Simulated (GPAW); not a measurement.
# ZnSe (Stilleite): optical spectrum from first principles

Aim: the dielectric function of ZnSe (Stilleite), and the optical constants that follow from it.

Program: GPAW 26.7.0. Level of theory: DFT, PBE, plane-wave PAW (GPAW data sets), scalar-relativistic, RPA, optical limit. Results are calculated unless marked as measured.

**1. Set-up**

The structure is cubic, space group F-43m (No. 216). Conventional cell: a = 5.668 Å, b = 5.668 Å, c = 5.668 Å, α = 90.00°, β = 90.00°, γ = 90.00°. Nearest to Se lie 4 Zn at 2.45 Å. Nearest to Zn lie 4 Se at 2.45 Å. Farther neighbours and most contacts between anions are not listed.

**2. Ground state**

The self-consistent density comes first; it also tells whether there is a gap, which decides the occupations and the need for a Drude term.

This step: DFT, PBE, plane-wave PAW (GPAW data sets), scalar-relativistic, ground state (GPAW 26.7.0).

gs.py reads:

```python
from ase import Atoms
from ase.dft.bandgap import bandgap
from gpaw import GPAW, PW, FermiDirac

atoms = Atoms(['Se', 'Zn'],
              cell=[[0.000000000000, 2.833800000000, 2.833800000000],
                    [2.833800000000, 0.000000000000, 2.833800000000],
                    [2.833800000000, 2.833800000000, 0.000000000000]],
              scaled_positions=[[0.750000000000, 0.750000000000, 0.750000000000],
                                [0.000000000000, 0.000000000000, 0.000000000000]],
              pbc=[True, True, True])
atoms.calc = GPAW(mode=PW(500), xc='PBE', kpts={'size': (7, 7, 7), 'gamma': True},
                  occupations=FermiDirac(0.05), maxiter=150, txt='gs.txt')
print('energy (eV)', atoms.get_potential_energy())
print('Fermi level (eV)', atoms.calc.get_fermi_level())
print('valence electrons', atoms.calc.get_number_of_electrons())
print('gap (eV)', bandgap(atoms.calc, output=None)[0])
print('direct gap (eV)', bandgap(atoms.calc, direct=True, output=None)[0])
atoms.calc.write('gs.gpw')
```

Command:

```sh
$ OMP_NUM_THREADS=1 python gs.py
```

Numbers of over 12 decimals in the logs are rounded to 6 here.

The program printed:

```text
__  _  _
 | _ |_)|_||  |
 |__||  | ||/\| - 26.7.0

Versions:
  Python: 3.12.14
  ASE:    3.29.0
  Numpy:  2.5.5
  Scipy:  1.18.1
  Libxc:  7.0.0

Input parameters:
  mode=PW(ecut=500.0),
  kpts=MonkhorstPack(size=(7, 7, 7), gamma=True),
  maxiter=150,
  occupations=Occupations(name='fermi-dirac', width=0.05, fixmagmom=False),
  xc=XC(name='PBE')

Diagonalizing LCAO Hamiltonian
Converting LCAO to pw mode

                    Se

       Zn

Atoms  # Å, Bohr magnetons
|   | symbol |        x |        y |        z |    initial magnetic moments |
| 0 |     Se | 4.250700 | 4.250700 | 4.250700 | ( 0.0000,  0.0000,  0.0000) |
| 1 |     Zn | 0.000000 | 0.000000 | 0.000000 | ( 0.0000,  0.0000,  0.0000) |

Unit cell  # Å
| periodic |        x |        y |        z |  lengths |    angles |
|      yes | 0.000000 | 2.833800 | 2.833800 | 4.007598 | 60.000000 |
|      yes | 2.833800 | 0.000000 | 2.833800 | 4.007598 | 60.000000 |
|      yes | 2.833800 | 2.833800 | 0.000000 | 4.007598 | 60.000000 |

Number of symmetries: 24
Symmetry operations  # r_c * U_cc + t_c -> r_c
|    | kind |            matrix            |
|  0 |  E   |  1, 0, 0,  0, 1, 0,  0, 0, 1 |
|  1 |  σ   |  1, 0, 0,  0, 0, 1,  0, 1, 0 |
|  2 |  σ   |  1, 0,-1,  0, 1,-1,  0, 0,-1 |
|  3 |  C3  |  1, 0,-1,  0, 0,-1,  0, 1,-1 |
|  4 |  C3  |  1,-1, 0,  0,-1, 1,  0,-1, 0 |
|  5 |  σ   |  1,-1, 0,  0,-1, 0,  0,-1, 1 |
|  6 |  σ   |  0, 1, 0,  1, 0, 0,  0, 0, 1 |
|  7 |  C3  |  0, 1, 0,  0, 0, 1,  1, 0, 0 |
|  8 |  C2  |  0, 1,-1,  1, 0,-1,  0, 0,-1 |
|  9 |  S4  |  0, 1,-1,  0, 0,-1,  1, 0,-1 |
| 10 |  C3  |  0, 0, 1,  1, 0, 0,  0, 1, 0 |
| 11 |  σ   |  0, 0, 1,  0, 1, 0,  1, 0, 0 |
| 12 |  S4  |  0, 0,-1,  1, 0,-1,  0, 1,-1 |
| 13 |  C3  |  0, 0,-1,  0, 1,-1,  1, 0,-1 |
| 14 |  S4  |  0,-1, 1,  1,-1, 0,  0,-1, 0 |
| 15 |  C2  |  0,-1, 1,  0,-1, 0,  1,-1, 0 |
| 16 |  C3  |  0,-1, 0,  1,-1, 0,  0,-1, 1 |
| 17 |  S4  |  0,-1, 0,  0,-1, 1,  1,-1, 0 |
| 18 |  S4  | -1, 1, 0, -1, 0, 1, -1, 0, 0 |
| 19 |  C3  | -1, 1, 0, -1, 0, 0, -1, 0, 1 |
| 20 |  C3  | -1, 0, 1, -1, 1, 0, -1, 0, 0 |
| 21 |  S4  | -1, 0, 1, -1, 0, 0, -1, 1, 0 |
| 22 |  σ   | -1, 0, 0, -1, 1, 0, -1, 0, 1 |
| 23 |  C2  | -1, 0, 0, -1, 0, 1, -1, 1, 0 |

BZ-sampling:
  Number of BZ points: 343
  Number of IBZ points: 20

  Monkhorst-Pack size: [7, 7, 7]
  Monkhorst-Pack shift: [0, 0, 0]

K-points  # in reciprocal-cell coordinates
|     |                                coordinates |     weight |
|   0 | (  0.00000000,   0.00000000,   0.00000000) | 0.00291545 |
|   1 | (  0.14285714,   0.14285714,   0.00000000) | 0.01749271 |
|   2 | (  0.14285714,   0.14285714,   0.14285714) | 0.02332362 |
|   3 | (  0.28571429,   0.14285714,   0.14285714) | 0.03498542 |
|   4 | (  0.28571429,   0.28571429,   0.00000000) | 0.01749271 |
|   5 | (  0.28571429,   0.28571429,   0.14285714) | 0.06997085 |
|   6 | (  0.28571429,   0.28571429,   0.28571429) | 0.02332362 |
|   7 | (  0.42857143,  -0.28571429,  -0.28571429) | 0.03498542 |
|   8 | (  0.42857143,   0.28571429,  -0.42857143) | 0.13994169 |
|   9 | (  0.42857143,   0.28571429,  -0.28571429) | 0.06997085 |
| ... |                                            |            |
|  19 | (  0.42857143,   0.42857143,   0.42857143) | 0.02332362 |

Plane wave coefficients: 1173
Cutoff: 500.0 eV

Spin-components: 1 (collinear spins)
Bands:           13
Projectors:      11
Spin-degeneracy: 2
Datatype:        complex128

Parallelization:
  kpt:    1
  domain: 1
  band:   1

Density:
  Valence electrons: 18.0
  Components: 1
  Grid points: [21 21 21]
  Charge: 0.0  # |e|

Potential:
  Grid points: [21 21 21]

species:
  Se:
    name:    Selenium
    id:
    Z:       34.0
    valence: 6
    core:    28
    charge:  0.0  # [|e|]
    compensation charges:
      type: gauss
      rc: 0.27  # [Å]
      lmax: 2
    cutoffs:
      filter: 1.77  # [Å]
      core: 2.67  # [Å]
    projectors
    | kind |    occ | energy [eV] | rcut [Å] |
    |   4s |  2.000 |     -17.277 |    0.847 |
    |   4p |  4.000 |      -6.512 |    1.005 |
    |    s |        |       9.935 |    0.847 |
    |    p |        |      20.699 |    1.005 |
    |    d |        |       0.000 |    0.847 |

    Using partial waves for Se as LCAO basis

  Zn:
    name:    Zinc
    id:
    Z:       30.0
    valence: 12
    core:    18
    charge:  0.0  # [|e|]
    compensation charges:
      type: gauss
      rc: 0.37  # [Å]
      lmax: 2
    cutoffs:
      filter: 2.14  # [Å]
      core: 2.28  # [Å]
    projectors
    | kind |    occ | energy [eV] | rcut [Å] |
    |   4s |  2.000 |      -5.977 |    1.286 |
    |   4p |  0.000 |      -1.117 |    1.270 |
    |   3d | 10.000 |     -10.142 |    1.180 |
    |    s |        |      21.234 |    1.286 |
    |    p |        |      26.095 |    1.270 |
    |    d |        |      17.070 |    1.180 |

    Using partial waves for Zn as LCAO basis

Reference energy: -114964.858784  # eV

eigensolver:
  PPCG
  Converge bands: occupied
  niter=2

density mixing:
  MSR1-Mixer
  Pratt-step length: 0.05
  Maximum mixing coefficient: 0.75
  Old densities: 10
  SVD Regularization: 0.005
  Good broyden scale: 1.0
  Trust region scale: 1.0
  Backstep threshold: 4.0
  History deletion threshold: 6.0
  Fourier metric: weight=20.0, sigma=0.015

occupation numbers:
  Fermi-Dirac:
    width: 0.0500  # eV

poisson solver:
  ecut: 4000.0  # eV

xc functional:
  name: PBE with 2 nearest neighbor stencil

convergence criteria:
- Maximum [total energy] change in last 3 cyles: 0.0005 eV / valence electron
- Maximum integral of absolute [dens]ity change: 0.0001 electrons / valence electron
- Maximum integral of absolute [eigenst]ate change: 4e-08 eV^2 / valence electron
maximum number of iterations: 150

SCF iterations
|iter     |      energy | eigst |  dens |
|iter:   1||   -6.327298 | +0.30 |       |
|iter:   2||   -6.276171 | -1.23 | -1.24 |
|iter:   3||   -6.095167 | -1.39 | -1.28 |
|iter:   4||   -6.093520 | -2.25 | -1.81 |
|iter:   5||   -6.094530c| -3.39 | -2.27 |
|iter:   6||   -6.094515c| -3.80 | -2.73 |
|iter:   7||   -6.094542c| -4.44 | -3.42 |
|iter:   8||   -6.094547c| -5.73 | -3.83 |
|iter:   9||   -6.094547c| -7.46c| -4.93c|

Converged in 9 steps
SCF loop duration: 6.480 s (0.720 s/step)
Energy contributions relative to reference atoms: (reference = -114964.858784)

Energy contributions:
  Kinetic:          13.079887
  Coulomb:         -11.115016
  Zero:             -0.049956
  External:          0.000000
  Xc:               -8.009463
  Entropy:          -0.000000
  Spinorbit:         0.000000
  ----------------------------
  Free energy:      -6.094547
  Extrapolated:     -6.094547

dipole moment: (-7.077853, -7.077853, -7.077853)  # |e|*Ang

Fermi level: 4.552
Eigenvalues  # (at kpt = [0.000, 0.000, 0.000])
| band index |      eig [eV] | occ [0-2] |
|          0 |        -9.373 |     2.000 |
|          1 |        -2.643 |     2.000 |
|          2 |        -2.643 |     2.000 |
|          3 |        -2.643 |     2.000 |
|          4 |        -2.278 |     2.000 |
|          5 |        -2.278 |     2.000 |
|          6 |         3.873 |     2.000 |
|          7 |         3.873 |     2.000 |
|          8 |         3.873 |     2.000 |
|          9 |         5.171 |     0.000 |
|         10 |         9.684 |     0.000 |
|         11 |         9.684 |     0.000 |
|         12 |         9.684 |     0.000 |

Gap: 1.298 eV
Transition (v -> c):
  (s=0, k=0, n=8, [0.00, 0.00, 0.00]) -> (s=0, k=0, n=9, [0.00, 0.00, 0.00])
No difference between direct/indirect transitions

--- standard output ---
energy (eV) -6.094547
Fermi level (eV) 4.552242
valence electrons 18.0
gap (eV) 1.297981
direct gap (eV) 1.297981
```

Run time: 7.9 s. Hardware: 1 thread of Arm Neoverse V1, shared host; peak memory 0.14 GiB.

Read-outs, printed or worked out from the files:

| Property | Result |
| --- | --- |
| energy | -6.095 eV |
| Fermi energy | 4.552 eV |
| gap on the k-mesh | 1.298 eV |
| direct gap on the mesh | 1.298 eV |
| electrons | 18 |

There is a gap, 1.30 eV on this mesh (points off the mesh can give less), so no carriers' term is needed.

**3. Bands for the response**

The response needs many more empty bands than the density does.

This step: DFT, PBE, plane-wave PAW (GPAW data sets), scalar-relativistic, bands at fixed density (GPAW 26.7.0).

nscf.py reads:

```python
from ase.dft.bandgap import bandgap
from gpaw import GPAW, FermiDirac

calc = GPAW('gs.gpw').fixed_density(kpts={'size': (11, 11, 11), 'gamma': True}, nbands=38, convergence={'bands': 32},
                                    occupations=FermiDirac(0.001), txt='nscf.txt')
print('gap (eV)', bandgap(calc, output=None)[0])
print('direct gap (eV)', bandgap(calc, direct=True, output=None)[0])
print('top band over the Fermi level (eV)', min(calc.get_eigenvalues(kpt=k)[31] for k in range(len(calc.get_ibz_k_points()))) - calc.get_fermi_level())
calc.write('full.gpw', mode='all')
```

Command:

```sh
$ OMP_NUM_THREADS=1 python nscf.py
```

The program printed:

```text
Diagonalizing LCAO Hamiltonian
Converting LCAO to pw mode
convergence criteria:
- Maximum integral of absolute [eigenst]ate change: 4e-08 eV^2 / valence electron
maximum number of iterations: 150

SCF iterations
|iter     |      energy | eigst |  dens |
|iter:   1||             | +3.42 |       |
|iter:   2||             | +2.25 |       |
|iter:   3||             | +0.71 |       |
|iter:   4||             | -0.05 |       |
|iter:   5||             | -0.35 |       |
|iter:   6||             | -0.93 |       |
|iter:   7||             | -1.52 |       |
|iter:   8||             | -1.94 |       |
|iter:   9||             | -2.55 |       |
|iter:  10||             | -3.10 |       |
|iter:  11||             | -3.67 |       |
|iter:  12||             | -4.18 |       |
|iter:  13||             | -4.66 |       |
|iter:  14||             | -5.08 |       |
|iter:  15||             | -5.12 |       |
|iter:  16||             | -4.91 |       |
|iter:  17||             | -4.92 |       |
|iter:  18||             | -5.19 |       |
|iter:  19||             | -5.71 |       |
|iter:  20||             | -6.14 |       |
|iter:  21||             | -6.69 |       |
|iter:  22||             | -7.09 |       |
|iter:  23||             | -7.69c|       |
SCF steps: 23
  __  _  _
 | _ |_)|_||  |
 |__||  | ||/\| - 26.7.0

Versions:
  Python: 3.12.14
  ASE:    3.29.0
  Numpy:  2.5.5
  Scipy:  1.18.1
  Libxc:  7.0.0

Input parameters:
  mode=PW(ecut=500.0),
  convergence={'bands': 32},
  gpts=array([21, 21, 21]),
  kpts=MonkhorstPack(size=(11, 11, 11), gamma=True),
  maxiter=150,
  nbands=38,
  occupations=Occupations(name='fermi-dirac', width=0.001, fixmagmom=False),
  parallel={},
  xc=XC(name='PBE')

--- standard output ---
gap (eV) 1.297981
direct gap (eV) 1.297981
top band over the Fermi level (eV) 29.250074
```

Run time: 96 s. Hardware: 1 thread; peak memory 0.19 GiB.

**4. Dielectric function, RPA**

Local fields let the induced charge screen the field inside the cell, which as a rule lowers ε, most along directions where the density is uneven.

This step: DFT, PBE, plane-wave PAW (GPAW data sets), scalar-relativistic, RPA, optical limit (GPAW 26.7.0).

df.py reads:

```python
from gpaw.response.df import DielectricFunction

df = DielectricFunction('full.gpw', frequencies={'type': 'nonlinear', 'domega0': 0.03, 'omega2': 8},
                        ecut=50,
                        eta=0.15,
                        nbands=32,
                        txt='df.txt')
for direction in ['x']:
    df.get_dielectric_function(xc='RPA', direction=direction, filename=f'df_{direction}.csv')
```

Command:

```sh
$ OMP_NUM_THREADS=1 python df.py
```

The program printed:

```text
Using integrator: PointIntegrator
NonLinearFrequencyDescriptor(from 0.000 to 49.462 eV, 464 points)
Nonperiodic BCs:  [False False False]
Using integrator: PointIntegrator
NonLinearFrequencyDescriptor(from 0.000 to 49.462 eV, 464 points)
Nonperiodic BCs:  [False False False]

Calculating chi0 body with:
    Ground state adapter containing:
    Number of spins: 1
    Number of kpoints: 1331
    Number of irreducible kpoints: 56
    Number of completely occupied states: 9
    Number of partially occupied states: 9

    Linear response parametrization:
    q_c: [0.0, 0.0, 0.0]
    Number of frequency points: 464
    Planewave cutoff: 50.0
    Number of bands: 32
    Number of planewaves: 27
    Broadening (eta): 0.15

Integrating chi0 body.

Symmetries of q_c:
    Direct symmetries (Uq -> q): 24
    Indirect symmetries (TUq -> q): 24
In total 48 allowed symmetries.

56 groups of equivalent kpoints. 95.792637% reduction.

Integral kind: spectral function

Calculating chi0 optical extensions with:
    Ground state adapter containing:
    Number of spins: 1
    Number of kpoints: 1331
    Number of irreducible kpoints: 56
    Number of completely occupied states: 9
    Number of partially occupied states: 9

    Linear response parametrization:
    Number of frequency points: 464
    Planewave cutoff: 50.0
    Number of bands: 32
    Number of planewaves: 27
    Broadening (eta): 0.15
Integrating chi0 head and wings.

Symmetries of q_c:
    Direct symmetries (Uq -> q): 24
    Indirect symmetries (TUq -> q): 24
In total 48 allowed symmetries.

56 groups of equivalent kpoints. 95.792637% reduction.

Integral kind: spectral function wings
```

Run time: 8.8 s. Hardware: 1 thread; peak memory 0.23 GiB.

Numbers from this step:

| Item | Value |
| --- | --- |
| electronic dielectric constant ε∞, mean over x, y and z (by symmetry where fewer were run) | 6.984 |

The Im ε, E ∥ x has structure finer than the step of the table below, so its rows give means over 0.25 eV, whole bins alone (the curve runs from 0 to 14.0 eV). Peaks (eV: height): 3.385: 7.03, 4.024: 7.99, 5.367: 11.0, 7.554: 6.22.

Sum at mesh points, not converged in k; values under the direct gap are tails of Lorentzian lines. Im ε, E ∥ x against photon energy; means over each step:

```csv
photon energy (eV),"Im ε, E ∥ x"
0.25,0.0365
0.50,0.0818
0.75,0.158
1.00,0.375
1.25,1.07
1.50,0.759
1.75,0.778
2.00,1.99
2.25,1.67
2.50,1.90
2.75,2.48
3.00,2.97
3.25,5.16
3.50,5.63
3.75,5.38
4.00,7.54
4.25,5.96
4.50,5.43
4.75,6.53
5.00,7.38
5.25,9.30
5.50,10.3
5.75,10.2
6.00,9.64
6.25,6.54
6.50,4.60
6.75,4.36
7.00,5.63
7.25,5.69
7.50,5.93
7.75,5.30
8.00,4.31
8.25,3.98
8.50,3.65
8.75,3.27
9.00,2.87
9.25,2.38
9.50,2.44
9.75,2.13
10.00,2.00
10.25,2.16
10.50,1.94
10.75,1.77
11.00,1.52
11.25,1.42
11.50,1.33
11.75,1.44
12.00,1.47
12.25,1.25
12.50,1.09
12.75,1.00
13.00,0.952
13.25,0.926
13.50,0.801
13.75,0.806
```

The reflectivity at normal incidence, E ∥ x has structure finer than the step of the table below, so its rows give means over 0.25 eV, whole bins alone (the curve runs from 0 to 14.0 eV). Peaks (eV: height): 6.125: 46.6, 7.729: 40.9, 9.088: 41.1, 9.752: 37.8, 10.808: 37.7, 12.342: 34.6, 13.339: 33.0.

Sum at mesh points, not converged in k. Reflectivity at normal incidence, E ∥ x against photon energy; means over each step:

```csv
photon energy (eV),"reflectivity at normal incidence, E ∥ x (%)"
0.25,20.4
0.50,20.7
0.75,21.1
1.00,21.9
1.25,22.2
1.50,21.2
1.75,23.0
2.00,24.2
2.25,22.5
2.50,24.3
2.75,25.3
3.00,26.6
3.25,30.4
3.50,27.6
3.75,28.5
4.00,31.5
4.25,26.9
4.50,26.3
4.75,29.2
5.00,30.8
5.25,34.8
5.50,38.0
5.75,40.1
6.00,43.8
6.25,45.0
6.50,35.1
6.75,27.2
7.00,29.8
7.25,33.4
7.50,35.1
7.75,40.4
8.00,39.7
8.25,37.1
8.50,39.8
8.75,38.7
9.00,40.5
9.25,38.2
9.50,35.3
9.75,37.1
10.00,32.1
10.25,32.2
10.50,34.7
10.75,36.2
11.00,34.9
11.25,33.3
11.50,30.7
11.75,27.1
12.00,30.8
12.25,34.2
12.50,33.5
12.75,32.6
13.00,30.4
13.25,31.3
13.50,31.0
13.75,29.2
```

The Im ε, E ∥ x has structure finer than the step of the table below, so its rows give means over 0.5 eV, whole bins alone (the curve runs from 0 to 14.0 eV). Peaks (eV: height): without local fields 3.38: 7.37, 4.02: 8.58, 5.37: 14.1, 7.04: 8.66; with local fields 3.38: 7.03, 4.02: 7.99, 5.37: 11.0, 7.55: 6.22.

Sum at mesh points, not converged in k; values under the direct gap are tails of Lorentzian lines. Table of Im ε, E ∥ x by photon energy; means over each step:

```csv
photon energy (eV),without local fields,with local fields
0.5,0.0885,0.0852
1.0,0.461,0.459
1.5,0.854,0.851
2.0,1.69,1.68
2.5,1.96,1.92
3.0,3.32,3.16
3.5,5.90,5.57
4.0,7.39,6.86
4.5,6.29,5.61
5.0,9.36,7.51
5.5,13.1,10.3
6.0,10.7,9.15
6.5,6.05,4.81
7.0,7.80,5.39
7.5,7.09,5.76
8.0,4.84,4.36
8.5,3.85,3.67
9.0,2.81,2.85
9.5,2.47,2.36
10.0,2.21,2.04
10.5,1.90,1.98
11.0,1.45,1.54
11.5,1.34,1.36
12.0,1.28,1.43
12.5,0.937,1.10
13.0,0.872,0.961
13.5,0.757,0.825
```

Sum at mesh points, not converged in k; values under the direct gap are tails of Lorentzian lines. The loss function −Im 1/ε at q → 0, E ∥ x by energy loss; read off at these points:

energy loss (eV), loss function −Im 1/ε at q → 0, E ∥ x and a bar:
```
     0.00       0.00 
     0.50       0.00 
     1.00       0.01 
     1.50       0.01 
     2.00       0.03 #
     2.50       0.03 #
     3.00       0.03 #
     3.50       0.08 ##
     4.00       0.07 ##
     4.50       0.08 ##
     5.00       0.08 ##
     5.50       0.09 ###
     6.00       0.10 ###
     6.50       0.21 ######
     7.00       0.17 #####
     7.50       0.17 #####
     8.00       0.20 ######
     8.50       0.22 #######
     9.00       0.26 ########
     9.50       0.33 ##########
    10.00       0.43 #############
    10.50       0.41 ############
    11.00       0.50 ###############
    11.50       0.62 ##################
    11.63       0.66 ###################
    12.00       0.56 ################
    12.50       0.70 ####################
    13.00       0.87 ##########################
    13.50       1.02 ##############################
```

From ε follow the optical constants at some laser and lamp lines:

```csv
wavelength (nm),n,k,R (%),1/α
1064,2.80,0.142,22.6,597 nm
800,2.71,0.116,21.4,547 nm
633,2.95,0.302,24.8,167 nm
450,2.95,0.421,25.2,85 nm
405,3.08,0.491,27.0,66 nm
365,3.02,1.152,30.9,25 nm
308,2.87,1.389,32.1,18 nm
```

Below the direct gap, k and the depth come from the tails of the Lorentzian lines, not from transitions.

Rows near the edge hang on the gap, which this functional as a rule makes too small, and phonon-assisted absorption is left out.

**5. Summary of results**

| Property | Result |
| --- | --- |
| electronic dielectric constant ε∞, mean over x, y and z (by symmetry where fewer were run) (RPA) | 6.98 |

At this level (PBE, RPA) ZnSe has ε∞ = 6.98 and n = 2.71 at 1550 nm. On the mesh the gap is 1.30 eV and the least direct gap 1.30 eV. Local fields change the static value along x from 7.70 to 6.98 (-9 %). Excitons and phonon-assisted transitions are missing; PBE gaps are as a rule too small, which pulls the onset down and ε∞ up. In this version of GPAW the matrix elements of the optical limit are incomplete, which can lower ε − 1 by up to a tenth where first-row anions or d states rule, and shift it by more in d metals. The sum runs over mesh points 0.17 Å⁻¹ apart with no interpolation, so peaks are partly noise of the mesh; over so small a direct gap single mesh points weigh heavily, so ε∞, n and their changes from run to run can be far off.

[Machine, clock and banner lines and Python warnings are left out of the logs.]

[Logs are printed without paths, hosts, clocks, repeated set-up lines and the standing remarks that a program may print on its own settings, such as how far it seeks lower states.]

[Hosts, paths, dates, database ids (printed as entryN), source tags and the programs' standing remarks are cut or masked in the printed files.]
